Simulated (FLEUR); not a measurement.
# Collinear magnetic orders of EuO with FLEUR, part 3 of 3

Does EuO prefer parallel or opposed moments?

FLEUR MaX-R8.1; PBEsol with U = 6.7 eV, J = 0.7 eV on Eu f; all-electron FLAPW, Dirac cores, scalar-relativistic bands.

So far, largest spin moment in the muffin-tin sphere (μB): step 2 (run 1 (ferro +)) 6.95; step 3 (order 2, typed as antiferro q=(0,1/2,1/2) +-) 6.92; step 4 (order 3, typed as antiferro q=(0,0,1/2) +-) 6.93.

## (6) Spin–orbit coupling, moments along [001]

Level of this step: PBEsol with U = 6.7 eV, J = 0.7 eV on Eu f; all-electron FLAPW, Dirac cores, scalar-relativistic bands with spin-orbit coupling (FLEUR).

Spin–orbit coupling ties the spins to the lattice and lets orbital moments form.

A new self-consistent run of the start ferro +, with the moments along z. Here n_mmp_mat seeds f states of whole m by Hund's three rules. The k list default-1 (kpts.xml, not shown) is a Γ-centred 8×8×8 mesh.

File inp.xml:

```
<?xml version="1.0" encoding="UTF-8" standalone="no"?>
<fleurInput fleurInputVersion="0.39">
   <comment>
      EuO
   </comment>
   <calculationSetup>
      <cutoffs Kmax="3.6" Gmax="10.8" GmaxXC="10.8" numbands="63"/>
      <scfLoop itmax="130" minDistance="0.0001" maxIterBroyd="15" imix="Anderson" alpha="0.05" precondParam="0.0" spinf="2.0" sdNocoIR="T"/>
      <coreElectrons ctail="T" frcor="F" kcrel="0" coretail_lmax="0"/>
      <xcFunctional name="PBEs" relativisticCorrections="F"/>
      <magnetism jspins="2"/>
      <soc l_soc="T" theta="0.0" phi="0.0" spav="F"/>
      <expertModes spex="0" secvar="F"/>
      <geometryOptimization l_f="F" forcealpha="1.0" forcemix="BFGS" epsdisp="0.00001" epsforce="0.00001"/>
      <ldaU l_linMix="F" mixParam="0.05" spinf="1.0"/>
   </calculationSetup>
   <cell>
      <bzIntegration valenceElectrons="23.0" mode="hist" fermiSmearingEnergy="0.00110248">
         <kPointListSelection listName="default-1"/>
         <xi:include xmlns:xi="http://www.w3.org/2001/XInclude" href="kpts.xml"> </xi:include>
      </bzIntegration>
      <xi:include xmlns:xi="http://www.w3.org/2001/XInclude" href="sym.xml"> </xi:include>
      <bulkLattice scale="1.0">
         <bravaisMatrix>
            <row-1>    0.0000000000000000     4.8602811061649698     4.8602811061649698</row-1>
            <row-2>    4.8602811061649698     0.0000000000000000     4.8602811061649698</row-2>
            <row-3>    4.8602811061649698     4.8602811061649698     0.0000000000000000</row-3>
         </bravaisMatrix>
      </bulkLattice>
   </cell>
   <atomSpecies>
      <species name="Europium (7.000" element="Eu" atomicNumber="63">
         <mtSphere radius="2.8" gridPoints="925" logIncrement="0.014"/>
         <atomicCutoffs lmax="10" lnonsphr="8"/>
         <electronConfig flipSpins="F">
            <coreConfig>(1s1/2) (2s1/2) (2p1/2) (2p3/2) (3s1/2) (3p1/2) (3p3/2) (4s1/2) (3d3/2) (3d5/2) (4p1/2) (4p3/2) (4d3/2) (4d5/2)</coreConfig>
            <valenceConfig>(5s1/2) (5p1/2) (5p3/2) (6s1/2) (4f5/2) (4f7/2)</valenceConfig>
            <stateOccupation state="(4f5/2)" spinUp="3.0" spinDown="0.0"/>
            <stateOccupation state="(4f7/2)" spinUp="4.0" spinDown="0.0"/>
         </electronConfig>
         <energyParameters s="6" p="6" d="5" f="4"/>
         <ldaU l="3" U="6.7" J="0.7" l_amf="F"/>
         <lo type="SCLO" l="0" n="5" eDeriv="0"/>
         <lo type="SCLO" l="1" n="5" eDeriv="0"/>
      </species>
      <species name="Oxygen (O)" element="O" atomicNumber="8">
         <mtSphere radius="1.71" gridPoints="565" logIncrement="0.019"/>
         <atomicCutoffs lmax="6" lnonsphr="4"/>
         <electronConfig flipSpins="F">
            <coreConfig>(1s1/2)</coreConfig>
            <valenceConfig>(2s1/2) (2p1/2) (2p3/2)</valenceConfig>
            <stateOccupation state="(2p1/2)" spinUp="0.666667" spinDown="0.666667"/>
            <stateOccupation state="(2p3/2)" spinUp="1.333333" spinDown="1.333333"/>
         </electronConfig>
         <energyParameters s="2" p="2" d="3" f="4"/>
      </species>
   </atomSpecies>
   <atomGroups>
      <atomGroup species="Europium (7.000">
         <relPos label="                   1">.0000000000 .0000000000 .0000000000</relPos>
         <force calculate="T" relaxXYZ="TTT"/>
      </atomGroup>
      <atomGroup species="Oxygen (O)">
         <relPos label="                   2">1.000/2.000 1.000/2.000 1.000/2.000</relPos>
         <force calculate="T" relaxXYZ="TTT"/>
      </atomGroup>
   </atomGroups>
   <output dos="F" band="F" slice="F">
      <bandDOS minEnergy="-.5*Htr" maxEnergy="0.5*Htr" sigma="0.015" storeEVData="T"/>
      <plotting iplot="0" polar="F">
         <plot TwoD="T" vec1="  1.0  0.0  0.0" vec2="  0.0  1.0  0.0" vec3="  0.0  0.0  1.0" zero="  0.0  0.0  0.0" file="plot"/>
      </plotting>
      <moessbauerParams electricFieldGradient="F" isomerShift="F" coreHyperfine="F" valenceHyperfine="F"/>
   </output>
</fleurInput>
```

File crystal.txt:

```
EuO
&input film=F cartesian=F /
0.00000000000  2.57195000000  2.57195000000
2.57195000000  0.00000000000  2.57195000000
2.57195000000  2.57195000000  0.00000000000
1.8897261246
1.0 1.0 1.0

2
63 0.00000000000  0.00000000000  0.00000000000 : 7.000
8 0.50000000000  0.50000000000  0.50000000000

&soc 0.0000000 0.0000000 /
&kpt div1=8 div2=8 div3=8 gamma=T /
```

Launch:

```sh
> OMP_NUM_THREADS=1 inpgen -f crystal.txt > inpgen.log  # inp.xml is then edited as shown
> OMP_NUM_THREADS=1 mpirun -n 4 fleur_MPI > fleur.log
```

The log of the run:

```text
[banner, memory and clock lines left out]
Welcome to FLEUR        (www.flapw.de)
      MaX-Release 8.1          (www.max-centre.eu)

 ========== k-point set info ==========
 Selected k-point list: default-1
 k-point list type: mesh
 0 x 0 x 0
 Number of k points: 80

 [... set-up left out ...]
 Iteration:     1   Distance:      19.39161488 me/bohr^3
 Iteration:     2   Distance:      15.83187011 me/bohr^3
 Iteration:     3   Distance:       6.21895015 me/bohr^3
 Iteration:     4   Distance:       5.61134658 me/bohr^3
 Iteration:     5   Distance:       3.85472704 me/bohr^3
 Iteration:     6   Distance:       2.55200586 me/bohr^3
 Iteration:     7   Distance:       0.53601250 me/bohr^3
 Iteration:     8   Distance:       0.97458994 me/bohr^3
 Iteration:     9   Distance:       0.19947518 me/bohr^3
 Iteration:    10   Distance:       0.16905426 me/bohr^3
 Iteration:    11   Distance:       0.06836735 me/bohr^3
 Iteration:    12   Distance:       0.04132245 me/bohr^3
 Iteration:    13   Distance:       0.01337931 me/bohr^3
 Iteration:    14   Distance:       0.00200503 me/bohr^3
 Iteration:    15   Distance:       0.00104748 me/bohr^3
 Iteration:    16   Distance:       0.00094686 me/bohr^3
 Iteration:    17   Distance:       0.00065972 me/bohr^3
 Iteration:    18   Distance:       0.00027856 me/bohr^3
 Iteration:    19   Distance:       0.00017750 me/bohr^3
 Iteration:    20   Distance:       0.00006742 me/bohr^3

 ********************************************************************
 Run finished successfully
 Stop message:
   all done
 ********************************************************************

--- out.xml (last complete iteration) ---
<iteration numberForCurrentRun="   20" overallNumber="   20">
         [... left out ...]
         <bandgap value="0.0196748335" units="eV"/>
         <sumValenceSingleParticleEnergies value="-1.6864545919" units="Htr"/>
         <FermiEnergy value="0.3105073916" units="Htr"/>
         [... left out ...]
         <magneticMomentsInMTSpheres units="muBohr">
            <globalMagMoment atomType="1" vec="0.00000   0.00000   6.94086"/>
            <globalMagMoment atomType="2" vec="0.00000   0.00000  -0.09848"/>
         </magneticMomentsInMTSpheres>
         <orbitalMomentsInMTSpheres units="muBohr">
            <globalMagMoment atomType="1" vec="0.00000   0.00000  -0.02987"/>
            <globalMagMoment atomType="2" vec="0.00000   0.00000   0.00035"/>
         </orbitalMomentsInMTSpheres>
         [... left out ...]
         <totalEnergy value="   -10923.8605605928" units="Htr">
            <sumOfEigenvalues value="    -6704.2632228453">
               <coreElectrons value="-6702.5767682534"/>
               <valenceElectrons value="-1.6864545919"/>
            </sumOfEigenvalues>
         [... left out ...]
            <freeEnergy value="-10923.8605714719"/>
            <extrapolationTo0K value="-10923.8605660324"/>
         </totalEnergy>
         [... left out ...]
         <ldaUDensityMatrixConvergence>
            <distance spin="1" distance="0.000000"/>
            <distance spin="2" distance="0.000000"/>
         </ldaUDensityMatrixConvergence>
         <densityConvergence units="me/bohr^3">
            <chargeDensity spin="1" distance="0.0000404153"/>
            <chargeDensity spin="2" distance="0.0000447201"/>
            <overallChargeDensity distance="0.0000521617"/>
            <spinDensity distance="0.0000674220"/>
         </densityConvergence>
      </iteration>
```

Run time: 48 s. Hardware: 4 MPI ranks of Arm Neoverse V1, shared host; peak memory 0.32 GiB; 3.2 min of CPU time.

This step gave:

| Quantity | Value |
| --- | --- |
| free energy | -297253.3893 eV |
| program's band gap on this mesh (in a metal only a level spacing) | 0.01967 eV |
| magnetization | 6.993 μB |
| final state | ferromagnetic, with opposed induced moments |
| largest moment | 6.941 μB |
| orbital moment along the spin | -0.02987 μB |

Orbital moment in the sphere, along the spin axis by atom:

| atom | orbital moment in the sphere, along the spin axis (μB) |
| --- | --- |
| Eu1 | -0.0299 |
| O2 | 0.0003 |

## (7) Summary of results

| Item | Value |
| --- | --- |
| lowest state found | ferromagnetic (typed ferro +) |
| largest site spin moment | 6.95 μB |
| next finished state | antiferromagnetic, 21.3 meV a seeded atom higher |
| orbital moment on the atom of largest spin, along its spin (spin–orbit run) | -0.0299 μB |
| spin plus orbital moment | Eu 6.91 μB |

The lowest state found is ferromagnetic, reached from the start ferro +, with moments up to 6.95 μB. The next finished state costs 21 meV a seeded atom. The shell is near half filling, where Hund's rules give no orbital moment. Only 3 starts were tried; other patterns of signs, canted and longer-period orders were not. The f shell is half filled, so the spin-only picture is fair.

[Logs and program files are shortened in this print: banners, set-up blocks, solver, clock and traceback lines can be left out without a mark of their own.]

[Logs are printed without paths, hosts, clocks, repeated set-up lines and the standing remarks that a program may print on its own settings, such as how far it seeks lower states.]

[Hosts, paths, dates, database ids (printed as entryN), source tags and the programs' standing remarks are cut or masked in the printed files.]

[Where a cell is said to come from a database of computed structures, the database is the Materials Project.]
